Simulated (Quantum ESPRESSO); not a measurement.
# Tuning a hybrid functional on GaP, part 2 of 3

How does the gap of GaP depend on the share of exact exchange in a hybrid functional?

Quantum ESPRESSO 7.5; DFT PBE, scalar-relativistic, plane waves, PseudoDojo norm-conserving pseudopotentials, table sr-pbe-0.4.1-standard (the session's first sound run).

So far, gap on the ground-state mesh (eV): step 2 (ground state) 1.64.

### Step 3. Hybrid run, α = 0.01

A share α of the semilocal exchange (in the screened form, of its short-range part) is replaced by exact exchange; cell, mesh and files are the same in all hybrid runs, which are listed by α.

This step: DFT PBE0-type hybrid, scalar-relativistic, plane waves, PseudoDojo norm-conserving pseudopotentials, table sr-pbe-0.4.1-standard (Quantum ESPRESSO 7.5).

File scf.in:

```
&control
   calculation = 'scf'
   prefix = 'x'
   outdir = './tmp'
   pseudo_dir = './pseudo'
   tprnfor = .false.
   tstress = .false.
/
&system
   ibrav = 0
   nat = 2
   ntyp = 2
   ecutwfc = 80.0
   input_dft = 'pbe0'
   occupations = 'fixed'
   nbnd = 11
   nqx1 = 4
   nqx2 = 4
   nqx3 = 4
   ecutfock = 120
   exx_fraction = 0.01
/
&electrons
   conv_thr = 1.0d-08
   mixing_beta = 0.7
   electron_maxstep = 100
/
ATOMIC_SPECIES
 Ga     69.7230  Ga.upf
 P      30.9738  P.upf
CELL_PARAMETERS angstrom
     0.000000000    2.725250000    2.725250000
     2.725250000    0.000000000    2.725250000
     2.725250000    2.725250000    0.000000000
ATOMIC_POSITIONS crystal
 Ga     0.000000000   0.000000000   0.000000000
 P      0.750000000   0.750000000   0.750000000
K_POINTS automatic
 4 4 4 0 0 0
```

Command:

```sh
> OMP_NUM_THREADS=1 mpirun -n 4 pw.x -nk 4 -in scf.in > scf.out
```

Output:

```text
[banner, memory and clock lines left out]
Program PWSCF v.7.5

     IMPORTANT: XC functional enforced from input :
     Exchange-correlation= PBE0
                           (   6   4   8   4   0   0   0)
     EXX-fraction              =        0.25
     Any further DFT definition will be discarded
     Please, verify this is what you really want

     EXX fraction changed:   0.01
     Message from routine setup :
     BEWARE: nonlinear core correction is not consistent with hybrid XC
     Message from routine setup:
     using ibrav=0 with symmetry is DISCOURAGED, use correct ibrav instead

     EXX: q-point mesh:     4    4    4
     EXX: setup a grid of 64 q-points centered on each k-point
     (k+q)-points:
   0.0000000   0.0000000   0.0000000         1    1
   0.1767767   0.1767767  -0.1767767         2    1
  -0.3535534  -0.3535534   0.3535534         3    1
  -0.1767767  -0.1767767   0.1767767         2   -1
   0.1767767  -0.1767767   0.1767767         2    4
   0.3535534   0.0000000  -0.0000000         4    1
  -0.1767767  -0.5303301   0.5303301         5    1
   0.0000000  -0.3535534   0.3535534         6    1
  -0.3535534   0.3535534  -0.3535534         3    4
  -0.1767767   0.5303301  -0.5303301         5    4
  -0.7071068  -0.0000000   0.0000000         7    1
   0.1767767  -0.5303301   0.5303301         5   -4
  -0.1767767   0.1767767  -0.1767767         2   -4
  -0.0000000   0.3535534  -0.3535534         6   -1
   0.1767767   0.5303301  -0.5303301         5   -1
  -0.3535534  -0.0000000   0.0000000         4   -1
[...]
0.5303301  -0.5303301   0.1767767         5   -9
   0.7071068  -0.3535534   0.0000000         8   -1
   0.1767767   0.5303301   0.5303301         5    2
  -0.3535534  -0.0000000  -0.3535534         6    6
   0.0000000  -0.0000000  -0.3535534         4   -9
  -0.5303301  -0.5303301   0.1767767         5   12
  -0.3535534  -0.3535534   0.0000000         6  -11
  -0.1767767  -0.1767767  -0.1767767         2    2

     G-vector sticks info

     bravais-lattice index     =            0
     lattice parameter (alat)  =       7.2832  a.u.
     unit-cell volume          =     273.1780 (a.u.)^3
     number of atoms/cell      =            2
     number of atomic types    =            2
     number of electrons       =        18.00
     number of Kohn-Sham states=           11
     kinetic-energy cutoff     =      80.0000  Ry
     charge density cutoff     =     320.0000  Ry
     cutoff for Fock operator  =     120.0000  Ry
     scf convergence threshold =      1.0E-08
     mixing beta               =       0.7000
     number of iterations used =            8  plain     mixing
     Exchange-correlation= PBE0
                           (   6   4   8   4   0   0   0)
     EXX-fraction              =        0.01

     celldm(1)=   7.283166  celldm(2)=   0.000000  celldm(3)=   0.000000
     celldm(4)=   0.000000  celldm(5)=   0.000000  celldm(6)=   0.000000

     crystal axes: (cart. coord. in units of alat)
               a(1) = (   0.000000   0.707107   0.707107 )
               a(2) = (   0.707107   0.000000   0.707107 )
               a(3) = (   0.707107   0.707107   0.000000 )

     reciprocal axes: (cart. coord. in units 2 pi/alat)
               b(1) = ( -0.707107  0.707107  0.707107 )
               b(2) = (  0.707107 -0.707107  0.707107 )
               b(3) = (  0.707107  0.707107 -0.707107 )

     PseudoPot. # 1 for Ga read from file:
     ./pseudo/Ga.upf
     Pseudo is Norm-conserving + core correction, Zval = 13.0
     Using radial grid of 1902 points,  6 beta functions with:
                l(1) =   0
                l(2) =   0
                l(3) =   1
                l(4) =   1
                l(5) =   2
                l(6) =   2

     PseudoPot. # 2 for P  read from file:
     ./pseudo/P.upf
     Pseudo is Norm-conserving + core correction, Zval =  5.0
     Using radial grid of 1298 points,  6 beta functions with:
                l(1) =   0
                l(2) =   0
                l(3) =   1
                l(4) =   1
                l(5) =   2
                l(6) =   2

     atomic species   valence    mass     pseudopotential
     Ga               13.00    69.72300     Ga( 1.00)
     P                 5.00    30.97380     P ( 1.00)

     24 Sym. Ops. (no inversion) found

   Cartesian axes

     site n.     atom                  positions (alat units)
         1        Ga     tau(   1) = (   0.0000000   0.0000000   0.0000000  )
         2        P      tau(   2) = (   1.0606602   1.0606602   1.0606602  )

     number of k points=     8
                       cart. coord. in units 2pi/alat
        k(    1) = (   0.0000000   0.0000000   0.0000000), wk =   0.0312500
        k(    2) = (   0.1767767   0.1767767  -0.1767767), wk =   0.2500000
        k(    3) = (  -0.3535534  -0.3535534   0.3535534), wk =   0.1250000
        k(    4) = (   0.3535534   0.0000000   0.0000000), wk =   0.1875000
        k(    5) = (  -0.1767767  -0.5303301   0.5303301), wk =   0.7500000
        k(    6) = (   0.0000000  -0.3535534   0.3535534), wk =   0.3750000
        k(    7) = (  -0.7071068   0.0000000   0.0000000), wk =   0.0937500
        k(    8) = (  -0.7071068   0.3535534   0.0000000), wk =   0.1875000

     Dense  grid:    26469 G-vectors     FFT dimensions: (  45,  45,  45)

     EXX: ACE will be initialized later

     Initial potential from superposition of free atoms

     starting charge      17.9972, renormalised to      18.0000
     Starting wfcs are   13 randomized atomic wfcs

     per-process dynamical memory:    22.2 Mb

     Self-consistent Calculation

     iteration #  1     ecut=    80.00 Ry     beta= 0.70
     Davidson diagonalization with overlap
     ethr =  1.00E-02,  avg # of iterations =  3.5

     Threshold (ethr) on eigenvalues was too large:
     Diagonalizing with lowered threshold

     Davidson diagonalization with overlap
     ethr =  4.43E-04,  avg # of iterations =  1.8

     total energy              =    -166.82608614 Ry
     estimated scf accuracy    <       0.08003289 Ry

     iteration #  2     ecut=    80.00 Ry     beta= 0.70
     Davidson diagonalization with overlap
     ethr =  4.45E-04,  avg # of iterations =  2.2

     total energy              =    -166.84395013 Ry
     estimated scf accuracy    <       0.01592690 Ry

     iteration #  3     ecut=    80.00 Ry     beta= 0.70
     Davidson diagonalization with overlap
     ethr =  8.85E-05,  avg # of iterations =  2.6

     total energy              =    -166.84696613 Ry
     estimated scf accuracy    <       0.00048258 Ry

     iteration #  4     ecut=    80.00 Ry     beta= 0.70
[...]
Davidson diagonalization with overlap
     ethr =  2.46E-07,  avg # of iterations =  3.0

     total energy              =    -166.84701385 Ry
     estimated scf accuracy    <       0.00000018 Ry

     iteration #  6     ecut=    80.00 Ry     beta= 0.70
     Davidson diagonalization with overlap
     ethr =  9.84E-10,  avg # of iterations =  5.0

     total energy              =    -166.84701413 Ry
     estimated scf accuracy    <       0.00000014 Ry

     iteration #  7     ecut=    80.00 Ry     beta= 0.70
     Davidson diagonalization with overlap
     ethr =  7.87E-10,  avg # of iterations =  2.0

     End of self-consistent calculation

          k = 0.0000 0.0000 0.0000 (  3287 PWs)   bands (ev):

    -6.9541  -6.9541  -6.9541  -6.8585  -6.8585  -4.8421   7.6588   7.6588
     7.6588   9.4677  11.5198

          k = 0.1768 0.1768-0.1768 (  3317 PWs)   bands (ev):

    -6.9964  -6.9395  -6.9395  -6.8571  -6.8571  -4.0666   3.7710   6.9928
     6.9928   9.7953  12.3768

          k =-0.3536-0.3536 0.3536 (  3316 PWs)   bands (ev):

    -7.0332  -6.9299  -6.9299  -6.8507  -6.8507  -2.7735   1.0074   6.5359
     6.5359   9.3118  12.3501

          k = 0.3536 0.0000 0.0000 (  3327 PWs)   bands (ev):

    -7.0196  -6.9225  -6.9225  -6.8745  -6.8477  -3.8049   3.9747   5.9684
     5.9684   9.8192  11.3633

          k =-0.1768-0.5303 0.5303 (  3295 PWs)   bands (ev):

    -7.0446  -6.9158  -6.9079  -6.8727  -6.8458  -2.4506   1.5119   4.4130
     5.6187  10.0997  12.5724

          k = 0.0000-0.3536 0.3536 (  3310 PWs)   bands (ev):

    -7.0279  -6.9255  -6.9207  -6.8598  -6.8564  -2.9614   2.2355   4.2519
     6.4510  10.8061  13.3467

          k =-0.7071 0.0000 0.0000 (  3306 PWs)   bands (ev):

    -7.0691  -6.8939  -6.8892  -6.8892  -6.8369  -1.8689   0.8824   4.9655
     4.9655   9.2895   9.4639

          k =-0.7071 0.3536 0.0000 (  3268 PWs)   bands (ev):

    -7.0497  -6.9159  -6.8955  -6.8728  -6.8498  -1.7766   1.0886   4.0723
     4.2248  12.3496  12.5090

     highest occupied, lowest unoccupied level (ev):     7.6588    9.2895

!    total energy              =    -166.84701415 Ry
     estimated scf accuracy    <          4.5E-09 Ry

     convergence has been achieved in   7 iterations

     Using ACE for calculation of exact exchange

     EXX grid:     5985 G-vectors     FFT dimensions: (  25,  25,  25)
     ACE projected onto    11 (nbndproj) and applied to    11 (nbnd) bands

     EXX: now go back to refine exchange calculation

     per-process dynamical memory:   205.6 Mb

     Self-consistent Calculation

     iteration #  1     ecut=    80.00 Ry     beta= 0.70
     Davidson diagonalization with overlap
     ethr =  7.87E-10,  avg # of iterations =  7.5

     total energy              =    -166.58026409 Ry
     estimated scf accuracy    <       0.00003711 Ry

     iteration #  2     ecut=    80.00 Ry     beta= 0.70
     Davidson diagonalization with overlap
     ethr =  2.06E-07,  avg # of iterations =  2.0

     total energy              =    -166.58027472 Ry
     estimated scf accuracy    <       0.00000278 Ry

     iteration #  3     ecut=    80.00 Ry     beta= 0.70
     Davidson diagonalization with overlap
     ethr =  1.55E-08,  avg # of iterations =  2.0

     total energy              =    -166.58027529 Ry
     estimated scf accuracy    <       0.00000005 Ry

     iteration #  4     ecut=    80.00 Ry     beta= 0.70
     Davidson diagonalization with overlap
     ethr =  2.57E-10,  avg # of iterations =  2.4

     End of self-consistent calculation

          k = 0.0000 0.0000 0.0000 (  3287 PWs)   bands (ev):

    -7.0110  -7.0110  -7.0110  -6.9141  -6.9141  -4.9308   7.6288   7.6288
     7.6288   9.4962  11.5450

          k = 0.1768 0.1768-0.1768 (  3317 PWs)   bands (ev):

    -7.0546  -6.9963  -6.9963  -6.9127  -6.9127  -4.1509   3.7239   6.9588
     6.9588   9.8210  12.4068

          k =-0.3536-0.3536 0.3536 (  3316 PWs)   bands (ev):

    -7.0920  -6.9865  -6.9865  -6.9064  -6.9064  -2.8507   0.9440   6.4985
     6.4985   9.3369  12.3816

          k = 0.3536 0.0000 0.0000 (  3327 PWs)   bands (ev):

    -7.0779  -6.9791  -6.9791  -6.9303  -6.9031  -3.8880   3.9296   5.9292
     5.9292   9.8425  11.3936

          k =-0.1768-0.5303 0.5303 (  3295 PWs)   bands (ev):

    -7.1035  -6.9723  -6.9643  -6.9285  -6.9013  -2.5266   1.4519   4.3679
     5.5769  10.1255  12.6075

          k = 0.0000-0.3536 0.3536 (  3310 PWs)   bands (ev):

    -7.0866  -6.9821  -6.9773  -6.9153  -6.9121  -3.0401   2.1798   4.2058
     6.4138  10.8348  13.3821

          k =-0.7071 0.0000 0.0000 (  3306 PWs)   bands (ev):

    -7.1281  -6.9501  -6.9455  -6.9455  -6.8924  -1.9418   0.8190   4.9200
     4.9200   9.3129   9.4889

          k =-0.7071 0.3536 0.0000 (  3268 PWs)   bands (ev):

    -7.1087  -6.9723  -6.9517  -6.9285  -6.9053  -1.8490   1.0262   4.0253
     4.1776  12.3824  12.5464

     highest occupied, lowest unoccupied level (ev):     7.6288    9.3129

!    total energy              =    -166.58027531 Ry
     estimated scf accuracy    <          1.4E-09 Ry

     convergence has been achieved in   4 iterations

     Using ACE for calculation of exact exchange
     ACE projected onto    11 (nbndproj) and applied to    11 (nbnd) bands

     total energy              =    -166.58027544 Ry
     Harris-Foulkes estimate   =    -166.58027544 Ry
     est. exchange err (dexx)  =       0.00000013 Ry
     - averaged Fock potential =       0.33425676 Ry
     + Fock energy (ACE)       =      -0.16710895 Ry

     EXX: now go back to refine exchange calculation

     per-process dynamical memory:   202.0 Mb

     Self-consistent Calculation

     iteration #  1     ecut=    80.00 Ry     beta= 0.70
     Davidson diagonalization with overlap
     ethr =  2.57E-10,  avg # of iterations =  1.6

     Threshold (ethr) on eigenvalues was too large:
     Diagonalizing with lowered threshold

     Davidson diagonalization with overlap
     ethr =  4.12E-12,  avg # of iterations =  3.8

     End of self-consistent calculation

          k = 0.0000 0.0000 0.0000 (  3287 PWs)   bands (ev):

    -7.0111  -7.0111  -7.0111  -6.9142  -6.9142  -4.9306   7.6289   7.6289
     7.6289   9.4963  11.5450

          k = 0.1768 0.1768-0.1768 (  3317 PWs)   bands (ev):

    -7.0546  -6.9964  -6.9964  -6.9128  -6.9128  -4.1508   3.7240   6.9588
     6.9588   9.8211  12.4069

          k =-0.3536-0.3536 0.3536 (  3316 PWs)   bands (ev):

    -7.0921  -6.9866  -6.9866  -6.9064  -6.9064  -2.8505   0.9441   6.4986
     6.4986   9.3370  12.3817

          k = 0.3536 0.0000 0.0000 (  3327 PWs)   bands (ev):

    -7.0780  -6.9791  -6.9791  -6.9304  -6.9032  -3.8879   3.9297   5.9293
     5.9293   9.8426  11.3937

          k =-0.1768-0.5303 0.5303 (  3295 PWs)   bands (ev):

    -7.1035  -6.9724  -6.9644  -6.9286  -6.9014  -2.5265   1.4519   4.3679
     5.5770  10.1256  12.6076

          k = 0.0000-0.3536 0.3536 (  3310 PWs)   bands (ev):

    -7.0867  -6.9822  -6.9774  -6.9154  -6.9121  -3.0400   2.1798   4.2059
     6.4138  10.8349  13.3822

          k =-0.7071 0.0000 0.0000 (  3306 PWs)   bands (ev):

    -7.1282  -6.9501  -6.9455  -6.9455  -6.8925  -1.9416   0.8191   4.9201
     4.9201   9.3130   9.4890

          k =-0.7071 0.3536 0.0000 (  3268 PWs)   bands (ev):

    -7.1087  -6.9724  -6.9518  -6.9286  -6.9054  -1.8488   1.0262   4.0254
     4.1777  12.3825  12.5466

     highest occupied, lowest unoccupied level (ev):     7.6289    9.3130

!    total energy              =    -166.58027544 Ry
     estimated scf accuracy    <          1.0E-09 Ry

     convergence has been achieved in   1 iterations

     Using ACE for calculation of exact exchange
     ACE projected onto    11 (nbndproj) and applied to    11 (nbnd) bands

!!   total energy              =    -166.58027544 Ry
     Harris-Foulkes estimate   =    -166.58027544 Ry
     est. exchange err (dexx)  =          4.7E-10 Ry
     - averaged Fock potential =       0.33421769 Ry
     + Fock energy (ACE)       =      -0.16710873 Ry

     EXX self-consistency reached

     XML data file, charge density, pseudopotentials, collected wavefunctions
```

The job ended after 22 s (4 MPI ranks of Arm Neoverse V1, shared host; peak memory 0.24 GiB; 87 s of CPU time).

This step gave:

| Item | Value |
| --- | --- |
| free energy | -2266.4401 eV |
| energy per atom | -1133.2201 eV |
| gap on the mesh of this run | 1.684 eV |

At α = 0.01 the gap is 1.684 eV.

### Step 4. Hybrid run, α = 0.05

Against step 3, at the same geometry, the exact exchange changes.

scf.in, as its differences from that of step 3:

```diff
@@ -20,3 +20,3 @@
    ecutfock = 120
-   exx_fraction = 0.01
+   exx_fraction = 0.05
 /
```

Output:

```text
[banner, memory and clock lines left out]
Program PWSCF v.7.5

     IMPORTANT: XC functional enforced from input :
     Exchange-correlation= PBE0
                           (   6   4   8   4   0   0   0)
     EXX-fraction              =        0.25
     Any further DFT definition will be discarded
     Please, verify this is what you really want

     EXX fraction changed:   0.05
     Message from routine setup :
     BEWARE: nonlinear core correction is not consistent with hybrid XC
[...]
estimated scf accuracy    <          2.9E-09 Ry

     convergence has been achieved in   1 iterations

     Using ACE for calculation of exact exchange
     ACE projected onto    11 (nbndproj) and applied to    11 (nbnd) bands

!!   total energy              =    -165.51389440 Ry
     Harris-Foulkes estimate   =    -165.51389440 Ry
     est. exchange err (dexx)  =          3.7E-09 Ry
     - averaged Fock potential =       1.66952795 Ry
     + Fock energy (ACE)       =      -0.83476187 Ry

     EXX self-consistency reached

     XML data file, charge density, pseudopotentials, collected wavefunctions
```

Run time: 27 s. Hardware: 4 MPI ranks; peak memory 0.24 GiB; 1.8 min of CPU time.

At α = 0.05 the gap is 1.899 eV, +215 meV from α = 0.01.

### Step 5. Hybrid run, α = 0.1

Against step 4, at the same geometry, the exact exchange changes.

scf.in, as its differences from that of step 4:

```diff
@@ -20,3 +20,3 @@
    ecutfock = 120
-   exx_fraction = 0.05
+   exx_fraction = 0.1
 /
```

Output:

```text
[banner, memory and clock lines left out]
Program PWSCF v.7.5

     IMPORTANT: XC functional enforced from input :
     Exchange-correlation= PBE0
                           (   6   4   8   4   0   0   0)
     EXX-fraction              =        0.25
     Any further DFT definition will be discarded
     Please, verify this is what you really want

     EXX fraction changed:   0.10
     Message from routine setup :
     BEWARE: nonlinear core correction is not consistent with hybrid XC
[...]
estimated scf accuracy    <          6.9E-09 Ry

     convergence has been achieved in   1 iterations

     Using ACE for calculation of exact exchange
     ACE projected onto    11 (nbndproj) and applied to    11 (nbnd) bands

!!   total energy              =    -164.18221171 Ry
     Harris-Foulkes estimate   =    -164.18221172 Ry
     est. exchange err (dexx)  =          5.2E-09 Ry
     - averaged Fock potential =       3.33512949 Ry
     + Fock energy (ACE)       =      -1.66756590 Ry

     EXX self-consistency reached

     XML data file, charge density, pseudopotentials, collected wavefunctions
```

It took 34 s on 4 MPI ranks; peak memory 0.24 GiB; 2.3 min of CPU time.

At α = 0.1 the gap is 2.170 eV, +271 meV from α = 0.05.

### Step 6. Hybrid run, α = 0.15

Against step 5, at the same geometry, the exact exchange changes.

scf.in, as its differences from that of step 5:

```diff
@@ -20,3 +20,3 @@
    ecutfock = 120
-   exx_fraction = 0.1
+   exx_fraction = 0.15
 /
```

Output:

```text
[banner, memory and clock lines left out]
Program PWSCF v.7.5

     IMPORTANT: XC functional enforced from input :
     Exchange-correlation= PBE0
                           (   6   4   8   4   0   0   0)
     EXX-fraction              =        0.25
     Any further DFT definition will be discarded
     Please, verify this is what you really want

     EXX fraction changed:   0.15
     Message from routine setup :
     BEWARE: nonlinear core correction is not consistent with hybrid XC
[...]
estimated scf accuracy    <          1.5E-09 Ry

     convergence has been achieved in   1 iterations

     Using ACE for calculation of exact exchange
     ACE projected onto    11 (nbndproj) and applied to    11 (nbnd) bands

!!   total energy              =    -162.85197069 Ry
     Harris-Foulkes estimate   =    -162.85197069 Ry
     est. exchange err (dexx)  =          5.2E-09 Ry
     - averaged Fock potential =       4.99676948 Ry
     + Fock energy (ACE)       =      -2.49838547 Ry

     EXX self-consistency reached

     XML data file, charge density, pseudopotentials, collected wavefunctions
```

Run time: 40 s. Hardware: 4 MPI ranks; peak memory 0.24 GiB; 2.7 min of CPU time.

At α = 0.15 the gap is 2.445 eV, +275 meV from α = 0.1.

(Part 2 of 3 ends here.)

[Launcher and loader lines and one remark on files are left out of these logs.]

[Logs are printed without paths, hosts, clocks, repeated set-up lines and the standing remarks that a program may print on its own settings, such as how far it seeks lower states.]

[Hosts, paths, dates, database ids (printed as entryN), source tags and the programs' standing remarks are cut or masked in the printed files.]
